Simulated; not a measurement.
# VSe2 (model structure) sheet: optical absorption, part 2 of 2

Aim: how much light one layer of VSe2 (model structure) absorbs, and at which energies. The cell was made here by substitution or stacking, whether or not such a phase is known.

DFT, PBE, plane-wave PAW, default files, scalar-relativistic, independent-particle optical response without local fields.

So far: The structure; Relaxation.

### 3. Ground state and bands

First the ground state: is it a metal or has it a gap?

This step: DFT, PBE, plane-wave PAW, default files, scalar-relativistic, ground state.

The cell differs from the one that the last finished run ended in (c 30.067 → 18.150 Å).

The input, input.yaml:

```yaml
crystal:
  lattice:
    - [3.3440551784, 0.0, 0.0]
    - [-1.6720275892, 2.8960367362, 0.0]
    - [0.0, 0.0, 18.15]
  atoms:
    - { symbol: Se, position: [0.0, 0.0, 0.5868425713] }
    - { symbol: Se, position: [0.6666666667, 0.3333333333, 0.4131574287] }
    - { symbol: V, position: [0.3333333333, 0.6666666667, 0.5], spin: 2.0 }
magnetization:
  spin_polarized: true
kpoints:
  mp_grid: { grid: [9, 9, 1] }
  band_path:
    path:
      - [0.0, 0.0, 0.0]
      - [0.5, 0.0, 0.0]
      - [0.33333333, 0.33333333, 0.0]
      - [0.0, 0.0, 0.0]
    npoints: 20
scf:
  occupations: { method: fermi_dirac, width: 0.05 }
  n_extra_bands: 8
hamiltonian:
  xc: pbe
  pseudopotentials: { kind: paw }
output:
  forces: true
  stress: true
  populations: true
  write_bands: true
  write_density: true
  write_potential: true
  elf: true
  volumetric_format: npy
```

Run with:

```
dft run input.yaml --threads 4 --pin off --max-ram 8192MiB --backend cpu --events-out ev --progress --plain --runs-dir out
```

Numbers of over 12 decimals in the logs are rounded to 6 here.

Log:

```text
[...]
Crystal: 3 atoms, lattice volume = 175.774 Å³
Basis set: ecut = 420 eV, 3493 PW (Γ), exchange–correlation on 48×48×250 points (8 copies of the dense FFT grid, shifted against one another)
Bands: 31, of which v1, the nominal top of the filled ones, is band 23 counted from 1 (22 counted from 0)
Symmetry: 12 space group operations
[...]
k-points: 12 of 81
[...]
Starting moments: Σ|m| = 2 μB on 1 of 3 sites
[...]
SCF iter   1: F=—  HF=-13853.510881 eV  |F-HF|=—  |Δ(HF+E_count)|=         —  Δρ=3.83e-2 (↑3.83e-2 ↓1.95e-2)  dr2=1.65e0  dr2_m=1.17e0  M=0.601 μB ∫|m|=0.816 μB  β_m=0.30  ethr=3.10e-3  ⟨swp⟩=8.9  Hψ=3662  notcnv=0  defer=4
[...]
SCF iter   9: F=-13852.670300 eV  HF=-13852.670300 eV  |F-HF|=1.27e-9  |Δ(HF+E_count)|=  7.55e-10  Δρ=8.71e-7 (↑4.78e-7 ↓8.71e-7)  dr2=3.88e-9  dr2_m=2.25e-10  M=0.651 μB ∫|m|=0.891 μB  ethr=1.77e-11  ⟨swp⟩=14.8  Hψ=5174  notcnv=0
SCF 1 converged in 9 iterations: F = -13852.670300 eV  dr2 = 3.88e-9
[...]
WARN: The output density's exchange-correlation potential varies sharply where the density is thin. Do not read a vacuum level from v_tot or v_xc, or from such a field of the output density. On a cell that repeats whose density bears no net charge and no dipole along the vacuum's axis use v_es (v_loc + v_h of the components); under efield.dipole_correction with no amplitude use v_es + v_field, which holds any externa [...]
NSCF: frozen V_eff on 61 k-points
SCF converged after 9 iterations
Magnetization: 0.6506 μB (22.8253 up, 22.1747 down)
Absolute magnetization: 0.8866 μB (∫|ρ↑−ρ↓|, with the PAW one-centre terms)
[...]
Per-site moments (μB) at R_I (Å): [(-0.039400, 1.028106), (-0.039400, 1.028106), (0.638005, 1.028106)]
Free energy (F): -13852.670300 eV
[...]
Internal energy: -13852.659204 eV  (E = F + TS)
E sigma→0 (E₀):  -13852.664752 eV
Entropy (-TS):   -0.011097 eV (-3.699 meV/atom)
Fermi energy:    0.446365 eV
[...]
--- Forces (eV/Å), atoms counted from 1 ---
  atom   1  Se    -0.00000000     0.00000000    -0.00322302
  atom   2  Se     0.00000000    -0.00000000     0.00322302
  atom   3  V     -0.00000000     0.00000000     0.00000000
  max |Σ_I F_I| component: 4.63e-18 eV/Å
--- Stress (GPa, compression-positive) ---
        0.003986      -0.000000       0.000000
       -0.000000       0.003986       0.000000
       -0.000000       0.000000      -0.009106
  P = ⅓ Tr σ = -0.0004 GPa (-0.004 kbar)
--- Band table (eV; the first three rows and the last of 24) ---
  k-point 0 ↑: bands = [... 19 lower, -1.6535, -0.0354, -0.0354, 0.1113, 1.2618, 1.2618, 3.6184, 3.6184, ... 4 higher]
  k-point 1 ↑: bands = [... 19 lower, -1.2179, -0.6489, -0.3091, 0.0256, 1.0683, 1.3849, 2.8871, 3.4620, ... 4 higher]
  k-point 2 ↑: bands = [... 19 lower, -1.8873, -1.0637, -0.6764, -0.1866, 1.0587, 1.3621, 2.3170, 3.2746, ... 4 higher]
  k-point 11 ↓: bands = [... 19 lower, -2.9129, -2.2609, -2.2609, 1.5511, 1.5511, 1.5587, 2.9494, 2.9494, ... 4 higher]
--- Löwdin populations: 3 sites ---
  site symbol       q [e]    m [muB]
     0     Se     16.2208    -0.0662
     1     Se     16.2208    -0.0662
     2      V     12.3681     0.7754
  spilling = 0.004227 (of n_electrons = 45.000000)
```

Wall time 3.8 s (4 threads of Intel Xeon 6975P-C (Granite Rapids), shared host); peak memory 0.7 GiB; 13 s of CPU time.

The column dr2 measures how far the density is from self-consistency, as an energy; F and HF (Harris–Foulkes) agree once it is small.

Numbers from this step:

```
free energy            : -13852.6703 eV
Fermi energy           : 0.4464 eV
magnetization          : 0.6506 μB
absolute magnetization : 0.8866 μB
site moments           : -0.03940, -0.03940, 0.6380 μB
electrons              : 45
symmetry operations    : 12
gap on the path        : 0 eV
```

There are states at the Fermi level within the smearing, so the occupations stay smeared and the carriers get a Drude term.

Both spins together. Electronic bands along the path, in eV, zero at the Fermi level; # counts the bands kept:

```csv
point,#10,#11,#12,#13,#14,#15,#16,#17
Γ,-0.48,-0.34,0.21,0.21,0.33,0.75,0.75,0.81
halfway,-1.59,-1.17,-0.90,-0.71,-0.09,0.63,0.86,1.22
M,-2.35,-1.06,-1.05,-1.02,-0.48,0.39,0.83,1.10
halfway,-2.60,-2.47,-2.42,-0.12,0.40,0.49,0.71,1.17
K,-2.81,-2.71,-2.71,0.36,0.47,0.47,1.10,1.10
halfway,-2.15,-1.48,-1.42,-0.32,0.36,0.49,0.78,0.90
Γ,-0.48,-0.34,0.21,0.21,0.33,0.75,0.75,0.81
```

Spin density in the ca plane at fractional y = 0.000, with atoms of Se within 0.2 Å of it.

Ten even steps from '0' (-1.32 × 1e-2 e/Å³) to '9' (3.83 × 1e-2 e/Å³), each cell a mean:
```
22222222222222222222232101233322222222222222
22222222222222222112344210012222222222222222
22222222222222222112357531112222222222222222
22222222222222222112359853222222222222222222
22222222222222222112358742222222222222222222
22222222222222222112355320012222222222222222
22222222222222222222333200023222222222222222
22222222222222222222222103434322222222222222
```
Atoms in or near the plane, at fractional coordinates: Se at (0.59, 0.00).

Electrostatic potential energy in the ca plane at fractional y = 0.000, with atoms of Se within 0.2 Å of it. With pseudopotentials it is smooth inside the atoms' cores, unlike the true potential.

Ten even steps from '0' (-13 eV) to '9' (5 eV), each cell a mean:
```
99999999999999999999887401204899999999999999
99999999999999998878776620017999999999999999
99999999999999998655654565578999999999999999
99999999999999997413421478899999999999999999
99999999999999997434533577789999999999999999
99999999999999998767765642248999999999999999
99999999999999999888887500005999999999999999
99999999999999999999987302303899999999999999
```
Atoms in or near the plane, at fractional coordinates: Se at (0.59, 0.00).

### 4. Spectrum

The spectrum is a sum over vertical transitions between filled and empty bands at the fixed density, so many empty bands are needed.

This step: DFT, PBE, plane-wave PAW, default files, scalar-relativistic, independent-particle optical response without local fields.

input.yaml, the sections that differ from step 3:

```yaml
kpoints:
  mp_grid: { grid: [12, 12, 1] }
scf:
  occupations: { method: fermi_dirac, width: 0.05 }
output:
  optics:
    e_range: [0, 12]
    de: 0.05
    sigma: 0.15
    drude_damping: 0.03
    nscf_kmesh: { grid: [21, 21, 1] }
    bands: { spectra_wanted_up_to: 12 }
# crystal, magnetization, hamiltonian: as in step 3
```

Log:

```text
[...]
Crystal: 3 atoms, lattice volume = 175.774 Å³
Basis set: ecut = 420 eV, 3493 PW (Γ)
Bands: 29, of which v1, the nominal top of the filled ones, is band 23 counted from 1 (22 counted from 0)
Symmetry: 12 space group operations
[...]
k-points: 19 of 144
[...]
Starting moments: Σ|m| = 2 μB on 1 of 3 sites
[...]
SCF iter   1: F=—  HF=-13853.485096 eV  |F-HF|=—  |Δ(HF+E_count)|=         —  Δρ=3.76e-2 (↑3.76e-2 ↓1.92e-2)  dr2=1.63e0  dr2_m=1.12e0  M=0.614 μB ∫|m|=0.847 μB  β_m=0.30  ethr=3.10e-3  ⟨swp⟩=9.0  Hψ=5404  notcnv=0
[...]
SCF iter  13: F=-13852.663735 eV  HF=-13852.663735 eV  |F-HF|=1.82e-11  |Δ(HF+E_count)|=  2.00e-11  Δρ=1.53e-8 (↑1.20e-8 ↓1.53e-8)  dr2=1.24e-12  dr2_m=5.51e-14  M=0.669 μB ∫|m|=0.917 μB  ethr=1.00e-12  ⟨swp⟩=5.7  Hψ=3647  notcnv=0
SCF 1 converged in 13 iterations: F = -13852.663735 eV  dr2 = 1.24e-12
[...]
WARN: output.optics: on 11 of the rows wanted, those up to 12.000 eV, the energy-loss function is not bounded in the bands left out, and is left empty along some axis. In full: what the bands over the 57 summed would add to eps1, eps2 and the energy-loss function is held between a lower and an upper bound (8 Lanczos steps). eps1, eps2 and their loss function (loss_summed_bands) are given on every row as the summed ba [...]
SCF converged after 13 iterations
Magnetization: 0.6691 μB (22.8346 up, 22.1654 down)
Absolute magnetization: 0.9124 μB (∫|ρ↑−ρ↓|, with the PAW one-centre terms)
[...]
Per-site moments (μB) at R_I (Å): [(-0.040760, 1.028106), (-0.040760, 1.028106), (0.655624, 1.028106)]
Free energy (F): -13852.663735 eV
[...]
Internal energy: -13852.650367 eV  (E = F + TS)
E sigma→0 (E₀):  -13852.657051 eV
Entropy (-TS):   -0.013368 eV (-4.456 meV/atom)
Fermi energy:    0.400277 eV
[...]
--- Band table (eV; the first three rows and the last of 38) ---
  k-point 0 ↑: bands = [... 19 lower, -1.6529, -0.0463, -0.0463, 0.1005, 1.2628, 1.2628, 3.6167, 3.6167, ... 2 higher]
  k-point 1 ↑: bands = [... 19 lower, -1.3165, -0.3746, -0.2148, 0.0400, 1.1099, 1.3461, 3.1421, 3.5199, ... 2 higher]
  k-point 2 ↑: bands = [... 19 lower, -1.5165, -1.0046, -0.5271, -0.0607, 1.0378, 1.4126, 2.4569, 3.3454, ... 2 higher]
  k-point 18 ↓: bands = [... 19 lower, -2.9129, -2.2600, -2.2600, 1.5591, 1.5591, 1.5695, 2.9520, 2.9520, ... 2 higher]
```

Run time: 29 s. Hardware: 4 threads; peak memory 2.1 GiB.

Read-outs, printed or worked out from the files:

| Quantity | Value |
| --- | --- |
| magnetization | 0.6691 μB |
| absolute magnetization | 0.9124 μB |
| site moments | -0.04076, -0.04076, 0.6556 μB |
| strongest absorbance peak | 10.13 eV |
| peak absorbance | 16.46 % |
| bands summed | 57 |
| spectra valid up to | 18.08 eV |
| program's estimate of the k-sum error in Im epsilon | 0.3 % |
| electrons in the f-sum | 18.76 |

The absorbance of the free sheet, E ∥ x or y has structure finer than the step of the table below, so its rows give means over 0.5 eV, whole bins alone (the curve runs from 0.3 to 12 eV). Peaks (eV: height): 1.35: 12.4, 3.60: 15.3, 4.45: 13.8, 10.15: 16.4.

Table of absorbance of the free sheet, E ∥ x or y by photon energy; means over each step:

photon energy (eV), absorbance of the free sheet, E ∥ x or y (%) and a bar from the least value:
```
      1.0        7.6 ##########
      1.5        9.5 ###############
      2.0        5.0 ###
      2.5        7.7 ##########
      3.0        9.5 ###############
      3.5       14.0 ##########################
      4.0       12.5 ######################
      4.5       13.1 ########################
      5.0       10.3 #################
      5.5        6.1 ######
      6.0        5.0 ###
      6.5        4.7 ##
      7.0        3.9 
      7.5        6.3 ######
      8.0       10.0 ################
      8.5       10.6 ##################
      9.0       13.2 ########################
      9.5       14.1 ###########################
     10.0       15.4 ##############################
     10.5       13.6 #########################
     11.0        9.9 ################
     11.5        9.7 ###############
```

The Im polarisability per area, E ∥ x or y has structure finer than the step of the table below, so its rows give means over 0.5 eV, whole bins alone (the curve runs from 0.3 to 12 eV). Peaks (eV: height): 0.80: 14.4, 1.35: 16.6, 3.55: 7.95, 10.10: 3.08.

Im polarisability per area, E ∥ x or y against photon energy; means over each step:

photon energy (eV), Im polarisability per area, E ∥ x or y (Å) and a bar:
```
      1.0       13.0 ##############################
      1.5       11.5 ##########################
      2.0        4.2 ########
      2.5        5.2 ###########
      3.0        5.5 ###########
      3.5        7.3 ################
      4.0        5.7 ############
      4.5        5.3 ###########
      5.0        3.6 #######
      5.5        1.9 ##
      6.0        1.4 #
      6.5        1.2 #
      7.0        0.9 
      7.5        1.4 #
      8.0        2.2 ###
      8.5        2.2 ###
      9.0        2.7 ####
      9.5        2.7 #####
     10.0        2.9 #####
     10.5        2.4 ####
     11.0        1.6 ##
     11.5        1.5 #
```

The Re polarisability per area, E ∥ x or y by photon energy:

| photon energy (eV) | Re polarisability per area, E ∥ x or y (Å) |
| --- | --- |
| 0.5 | -7.74 |
| 1.0 | 1.38 |
| 1.5 | -5.41 |
| 2.0 | -0.144 |
| 2.5 | 1.95 |
| 3.0 | 2.11 |
| 3.5 | 1.38 |
| 4.0 | -1.57 |
| 4.5 | -1.77 |
| 5.0 | -2.40 |
| 5.5 | -2.44 |
| 6.0 | -0.947 |
| 6.5 | -0.835 |
| 7.0 | -0.0192 |
| 7.5 | 0.823 |
| 8.0 | 0.507 |
| 8.5 | 0.291 |
| 9.0 | 0.264 |
| 9.5 | -0.0871 |
| 10.0 | -0.541 |
| 10.5 | -1.63 |
| 11.0 | -1.55 |
| 11.5 | -1.31 |
| 12.0 | -1.23 |

### 5. What came out

```yaml
gap_on_the_path: 0 eV
strongest_absorbance_peak: 10.1 eV
peak_absorbance: 16.5 %
```

**Reading.** At this level (PBE, independent particles) the VSe2 sheet is metallic or nearly so and absorbs 5.8 % of green light at normal incidence. In the base run the highest peak of the absorbance, the carriers’ rise at the lowest energies apart, is 16.5 % of normally incident light, at 10.13 eV (E ∥ x, up to 12 eV). The carriers' damping of 0.03 eV is typed, not computed; it shapes the response at the lowest energies. The magnetic state comes from one start and need not be the lowest. In the base run the cell is 18.1 Å high, and the in-plane polarisability is (ε − 1) times that height over 4π; a run in another cell uses its own height. The Fermi-Dirac width of 0.05 eV acts as an electron temperature of 580 K in the carriers' term.

[Logs are printed without paths, hosts, clocks, repeated set-up lines and the standing remarks that a program may print on its own settings, such as how far it seeks lower states.]

[Hosts, paths, dates, database ids (printed as entryN), source tags and the programs' standing remarks are cut or masked in the printed files.]
